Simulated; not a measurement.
# V_N-Sb_Al in AlN (F-43m), charge −1, part 2 of 2

Aim: the structure, spin and electronic states of V_N-Sb_Al in AlN (F-43m) with charge −1. The model is a cell of 54 host atoms with 1 site emptied and Sb put on another atom's site.

Plane-wave PAW DFT, r2SCAN; relaxation and single points of a defect supercell at fixed charge in a uniform background.

So far: Starting point; Geometry, r2SCAN.

## 3. Single point

Level of this step: plane-wave PAW DFT, r2SCAN; single point of a charged defect supercell on the structure relaxed with r2SCAN; PAW set soft_1.

The relaxed structure is kept and the sampling changed to a 2×2×2 shifted mesh. This run also reports how far each state near the gap is spread.

The sampling is now a 2×2×2 shifted mesh.

Input file qm1.point/input.yaml:

```yaml
crystal:
  checkpoint: "../qm1.relax.run"
  host: checkpoint
total_charge: -1
basis:
  ecutwfc: 500
  xc_grid: 2
hamiltonian:
  xc: r2scan
  pseudopotentials: { kind: paw, paw: { folder: soft_1 } }
kpoints:
  mp_grid: { grid: [2, 2, 2], shift: [0.5, 0.5, 0.5] }
scf:
  occupations: { method: fermi_dirac, width: 0.01 }
  max_iter: 60
output:
  forces: true
  eigenvalues: true
  charged_corrections:
    epsilon: 4.64
    static_epsilon: 8.51
    defect_position: [0.375, 0.375, 0.541667]
  eigenstates: { localisation: true }
  populations: true
  band_densities: [{ bands: [v1, v1] }, { bands: [c1, c1] }]
  write_density: true
  write_potential: true
  volumetric_format: npy
checkpoint:
  read: "../qm1.relax.run"
  write: "../qm1.point.run"
  compress: false
  write_wavefunctions: false
  write_every: 100000
```

The run is started by

```console
$ dft run input.yaml --threads 4 --pin off --max-ram 7536MiB --backend cpu --events-out ev --progress --plain --runs-dir out
```

Numbers of over 12 decimals in the logs are rounded to 6 here.

The log of the run:

```text
[...]
crystal.checkpoint: the structure is that of <dir>, a `relax` run, at its step 21: its result, under r2scan at a charge of -1 e; 53 atoms read, 0 with a starting moment; crystal.structure_sha256 for this input is
[...]
Crystal: 53 atoms, lattice volume = 563.102 Å³
Basis set: ecut = 500 eV, 14331 PW (Γ), exchange–correlation on 144×144×144 points (8 copies of the dense FFT grid, shifted against one another)
Bands: 165, of which v1, the nominal top of the filled ones, is band 112 counted from 1 (111 counted from 0)
Symmetry: 1 space group operations
[...]
k-points: 4 of 8 (time reversal used)
[...]
SCF iter   8: F=-30621.322795 eV  HF=-30621.322795 eV  |F-HF|=3.39e-9  |Δ(HF+E_count)|=   2.12e-8  Δρ=1.42e-6  dr2=9.63e-9  dr2_τ=5.64e-10  ethr=4.46e-11  ⟨swp⟩=18.8  Hψ=5817  notcnv=0
SCF 1 converged in 8 iterations: F = -30621.322795 eV  dr2 = 9.63e-9
[...]
SCF converged after 8 iterations
Free energy (F): -30621.322795 eV
[...]
Internal energy: -30621.322795 eV  (E = F + TS)
E sigma→0 (E₀):  -30621.322795 eV
Fermi energy:    9.926888 eV
[...]
--- Forces (eV/Å), atoms counted from 1 ---
  atom   1  Al     0.05198599     0.05078115     0.05073200
  atom   2  N     -0.01517288    -0.01400204    -0.03040359
  [... 9 atoms left out ...]
  atom  12  N     -0.02192117     0.03557052     0.16521123
  [... 11 atoms left out ...]
  atom  24  N      0.04104780    -0.02486298     0.16743305
  [... 2 atoms left out ...]
  atom  27  Al     0.13955909     0.13839686    -0.02835036
  atom  28  Sb    -0.17425723    -0.17499430    -0.42827470
  atom  29  N     -0.13904513    -0.13934440    -0.02327223
  [... 2 atoms left out ...]
  atom  32  Al    -0.08627931    -0.06369502     0.16331212
  [... 1 atom left out ...]
  atom  34  Al     0.11322129     0.00334998     0.13737789
  [... 5 atoms left out ...]
  atom  40  Al     0.00899487     0.00668471     0.00225930
  [... 3 atoms left out ...]
  atom  44  Al    -0.06022922    -0.08458674     0.16232284
  [... 1 atom left out ...]
  atom  46  Al     0.00236395     0.11344447     0.13833841
  [... 7 atoms left out ...]
  max |Σ_I F_I| component: 3.17e-3 eV/Å
--- Charged-cell corrections in eV (Makov–Payne, q = -1.000 e, ε = 4.640 of the electrons, 8.510 with the ions) ---
[...]
E_corr1          = +0.542727  (monopole, q²α_M/2εL)
  F Makov-Payne    = n/a  (the rows are of the electrons' constant alone; dft place-levels tells what screens the charge)
[...]
--- Band table (eV) ---
[...]
[... further k-points left out ...]
--- Löwdin populations: 53 sites ---
  site symbol       q [e]
     0     Al      1.8947
     1      N      6.0601
  [... 9 atoms left out ...]
    11      N      6.0420
  [... 11 atoms left out ...]
    23      N      6.0425
  [... 2 atoms left out ...]
    26     Al      2.1916
    27     Sb     14.3961
    28      N      6.0457
  [... 2 atoms left out ...]
    31     Al      2.1849
  [... 1 atom left out ...]
    33     Al      1.9111
  [... 5 atoms left out ...]
    39     Al      1.9125
  [... 3 atoms left out ...]
    43     Al      2.1846
  [... 1 atom left out ...]
    45     Al      1.9111
  [... 7 atoms left out ...]
  spilling = 0.008103 (of n_electrons = 224.000000)
--- Band densities, each state counted as filled ---
  window                                       electrons  max residual (eV)  cut levels
  bands: [v1, v1]                               2.000000             3.3e-9           0
  bands: [c1, c1]                               2.000000             2.1e-4           0
```

Run time: 34 s. Hardware: 4 threads of Intel Xeon Platinum 8223CL at 3.00GHz (Skylake/Cascade Lake), shared host; peak memory 2.6 GiB.

Under r2SCAN at a 2×2×2 shifted mesh the largest force component on this structure is 0.43 eV/Å, so it isn't at rest in these settings.

From eigenstates.tsv, first k-point; energies on the run's zero. The participation number counts the atoms that a state is spread over, of 53; bands count from 0.

```
spin  band  energy (eV)  occupation  participation  largest share on  share
both   106        6.722        2.00           30.0               N29   0.06
both   107        6.723        2.00           27.6               N51   0.06
both   108        6.817        2.00           12.1               N29   0.23
both   109        7.113        2.00            7.6               N24   0.22
both   110        9.457        2.00            8.5              Sb28   0.26
both   111        9.623        2.00            8.6              Sb28   0.26
both   112       10.864        0.00            9.5              Sb28   0.23
both   113       11.941        0.00           44.1              Al44   0.04
both   114       12.028        0.00           46.3              Al32   0.04
both   115       12.142        0.00           48.1              Al27   0.04
both   116       12.528        0.00           49.7              Al50   0.03
```

Under r2SCAN at the first k-point of a 2×2×2 shifted mesh, the highest filled state is spread over 9 of 53 atoms, and the lowest empty one, 1.24 eV above it, is spread over 10 of 53 atoms.

Löwdin populations of the atoms near the centre, and their excess over far atoms of the same element, which can also hold differences between inequivalent host sites (the log counts sites from 0):

```
atom  distance from the centre (Å)  electrons  excess
Sb28                          0.16     14.396       -
Al27                          2.46      2.192   0.293
Al44                          2.47      2.185   0.286
Al32                          2.47      2.185   0.286
 N24                          2.51      6.043  -0.014
 N12                          2.51      6.042  -0.015
 N29                          2.52      6.046  -0.011
Al46                          3.23      1.911   0.013
```

Smooth density of the highest filled band in the ac plane at fractional y = 0.375, through the centre, with atoms of Al and N and Sb within 0.45 Å of it.

Values in units of 1e-2 Å⁻³, 13 rows by 16 columns, each cell a mean:
```
0.1 0.0 0.0 0.0 0.0 0.2 0.6 0.4 0.1 0.0 0.0 0.0 0.0 0.1 0.3 0.5
1.1 0.1 0.2 0.0 0.1 0.2 1.1 1.6 0.6 0.1 0.0 0.0 0.0 0.1 0.5 1.4
2.1 2.9 2.9 0.3 0.1 1.2 4.0 2.8 1.2 0.3 0.1 0.3 0.3 0.2 0.2 1.1
0.3 4.1 6.1 0.8 0.1 0.4 4.3 6.1 0.9 0.2 0.1 0.2 0.2 0.2 0.1 0.2
0.0 0.2 0.6 0.6 0.9 0.8 1.1 1.1 0.5 0.1 0.0 0.0 0.0 0.0 0.0 0.0
0.1 0.1 0.4 2.4 4.3 5.9 6.4 4.5 3.6 0.9 0.1 0.1 0.0 0.0 0.0 0.0
0.5 1.3 0.6 2.1 6.9 5.5 2.5 3.8 8.3 3.9 0.5 1.5 0.7 0.4 0.3 0.4
1.4 1.4 2.7 0.7 4.0 7.6 4.1 2.4 6.3 6.0 1.2 2.0 2.3 1.4 0.8 0.6
0.3 0.3 0.4 0.5 0.3 2.1 3.2 1.7 1.9 2.6 0.7 0.3 0.6 0.2 0.5 0.2
0.0 0.0 0.0 0.1 0.1 0.2 0.7 0.7 0.5 0.5 0.3 0.1 0.1 0.0 0.0 0.0
0.0 0.0 0.0 0.0 0.0 0.1 0.5 0.3 0.1 0.1 0.2 0.4 0.1 0.0 0.0 0.0
0.1 0.1 0.1 0.0 0.0 0.1 0.5 0.5 0.1 0.0 0.1 0.3 0.4 0.3 0.1 0.0
0.0 0.1 0.1 0.0 0.0 0.1 0.4 0.5 0.1 0.0 0.0 0.0 0.3 0.4 0.1 0.0
```
Columns run along a (9.3 Å), rows up along c (9.3 Å). Atoms in or near the plane, at fractional coordinates: Al at (0.00, 0.00), N at (0.08, 0.08), Al at (0.00, 0.33), N at (0.07, 0.42), Al at (0.00, 0.67), N at (0.06, 0.76), Al at (0.33, 0.00), N at (0.41, 0.09), Al at (0.32, 0.34), Sb at (0.37, 0.56), N at (0.42, 0.76), Al at (0.66, 0.01), N at (0.75, 0.09), Al at (0.69, 0.34) and more.

Smooth density of the lowest empty band in the ac plane at fractional y = 0.375, through the centre, with atoms of Al and N and Sb within 0.45 Å of it.

Ten even steps from '_' (-0.04 Å⁻³) to '@' (0.16 Å⁻³), each cell a mean:
```
..................::::::::::..............::::::::::
::................::::::::::::..............::::::::
::::..::......::....::--::::::..............::::::--
--::::::::....::::::::----::::::..............::::--
--::--==::......::--==----::::::....::::::....::::::
::::##@@==::::::::--##@@--::::::....::::::::....::::
..::++%%==::::----::--##**::..........::..::::......
....::--::::--**##++--::--::::......................
......::..::==######++--::::........................
..........::==++::__::==--::........................
..........::--==::____----::::......................
..........::::::----==--::::::......................
::::............::::::::::::::..........::::........
::::::........::::::::::--::::::::......::::::......
..............::::--==========--::..................
..............::::==++++++++++==--::................
................::::============--::................
..................::::----------::::................
................::::::::::::::::::::::::::..........
................::::--::::::::::..::----::..........
..................::--==::::......::--==::::........
..................::::::::::........::::::::::......
..................::::--::............::::--::::....
..................::::::::::............::::::::::..
```
Columns run along a (9.3 Å), rows up along c (9.3 Å). Atoms in or near the plane, at fractional coordinates: Al at (0.00, 0.00), N at (0.08, 0.08), Al at (0.00, 0.33), N at (0.07, 0.42), Al at (0.00, 0.67), N at (0.06, 0.76), Al at (0.33, 0.00), N at (0.41, 0.09), Al at (0.32, 0.34), Sb at (0.37, 0.56), N at (0.42, 0.76), Al at (0.66, 0.01), N at (0.75, 0.09), Al at (0.69, 0.34) and more.

Electrostatic potential energy in the ac plane at fractional y = 0.375, through the centre, with atoms of Al and N and Sb within 0.45 Å of it. With pseudopotentials it is smooth inside the atoms' cores, unlike the true potential.

Ten even steps from '0' (-30 eV) to '9' (11 eV), each cell a mean:
```
96699966985799867876899768
66689986665799986656899976
66799999766899998767899998
75799999985699999865899999
61169999982148999830279999
72028999994016877850038767
66448998898546656665247666
76789975457988768867888669
86799962002699867976899768
65689961000279986665899976
66799983000048998767899998
86799997300027999976899999
72159998742147999961279999
72016877887678877761027777
65326656678999855665236666
76778767767999856766778669
96689866766899975775799768
66689986556899997655799976
66789998777899999877899998
86789999965799999855799999
83148999950159999830179999
83005877771017766750038777
66314755666336656665247656
76778757966888768867888669
```
Columns run along a (9.3 Å; values clipped at the 3rd and 97th percentile), rows up along c (9.3 Å). Atoms in or near the plane, at fractional coordinates: Al at (0.00, 0.00), N at (0.08, 0.08), Al at (0.00, 0.33), N at (0.07, 0.42), Al at (0.00, 0.67), N at (0.06, 0.76), Al at (0.33, 0.00), N at (0.41, 0.09), Al at (0.32, 0.34), Sb at (0.37, 0.56), N at (0.42, 0.76), Al at (0.66, 0.01), N at (0.75, 0.09), Al at (0.69, 0.34) and more.

From the caveats of place-levels on the r2SCAN run of this state at a 2×2×2 shifted mesh, each cut to its opening words:

- charge −1: its alignment with the host at atomic sites is doubtful: the mean over the far sites moves by +0.0597 eV from their farther parts to their nearer, more than [...]
- charge −1: its sublattices stand up to 0.0112 Å off the host's, which by the two runs' forces adds about +0.02 eV to its energy against the host's, and moves the band [...]
- charge −1: its displacements don't fall off away from the defect: farther atoms stand 0.031 Å off the host's places

## 4. What came out

```json
{
  "charge": "−1",
  "total moment": "none, the run has no spin polarisation",
  "energy gained in the first finished relaxation of this state as set up": "5.66 eV, from the randomly displaced start",
  "largest displacement from the ideal sites": "0.80 Å",
  "atoms nearest to the centre": "Sb 0.16, Al 2.46, Al 2.47, Al 2.47, N 2.51, N 2.51, N 2.52 Å",
  "correction by place-levels, image charge and alignment (r2SCAN)": "0.00 eV",
  "highest filled state at the first k-point": "spread over 9 of 53 atoms",
  "lowest empty state at the first k-point": "1.24 eV above it, spread over 10 of 53 atoms"
}
```

What this shows: At charge −1 the cell relaxes by 5.66 eV from its start (a figure that depends in part on that start) in its first finished relaxation; after the last one (r2SCAN) atoms stand up to 0.80 Å from the ideal sites; at the first k-point the highest filled state is spread over 9 of 53 atoms and the lowest empty one lies 1.24 eV above it. place-levels (r2SCAN) holds charge −1 at 0 μB (lowest) and 2 μB (0.34 eV over the lowest), and puts (0/−1) at 3.17 eV above the valence top, with a gap of 3.92 eV. The energy fell by 5.660 eV from the randomly displaced start; against the sites as typed, Sb28 ends farthest off, by 0.80 Å, once the mean shift is taken out. Against a neutral run at the same places, place-levels reads the difference in charge as narrow (1.02 Å where it is widest against the cell, wide from 1.31 Å); the carrier so read can be that of either run. What this leaves open: r2SCAN makes the gap too small and tends to spread out bound carriers; spin–orbit coupling, which can matter with heavy atoms, is left out; force components of up to 0.43 eV/Å remain in a run at the final settings.

[Logs are printed without paths, hosts, clocks, repeated set-up lines and the standing remarks that a program may print on its own settings, such as how far it seeks lower states.]

[Hosts, paths, dates, database ids (printed as entryN), source tags and the programs' standing remarks are cut or masked in the printed files.]

[A defect's name tells the site on which it was built; relaxed atoms can leave that site.]

[For some hosts the program warned that the k-mesh of the response run may be too coarse for force constants and the static dielectric constant; such warnings are not shown here.]
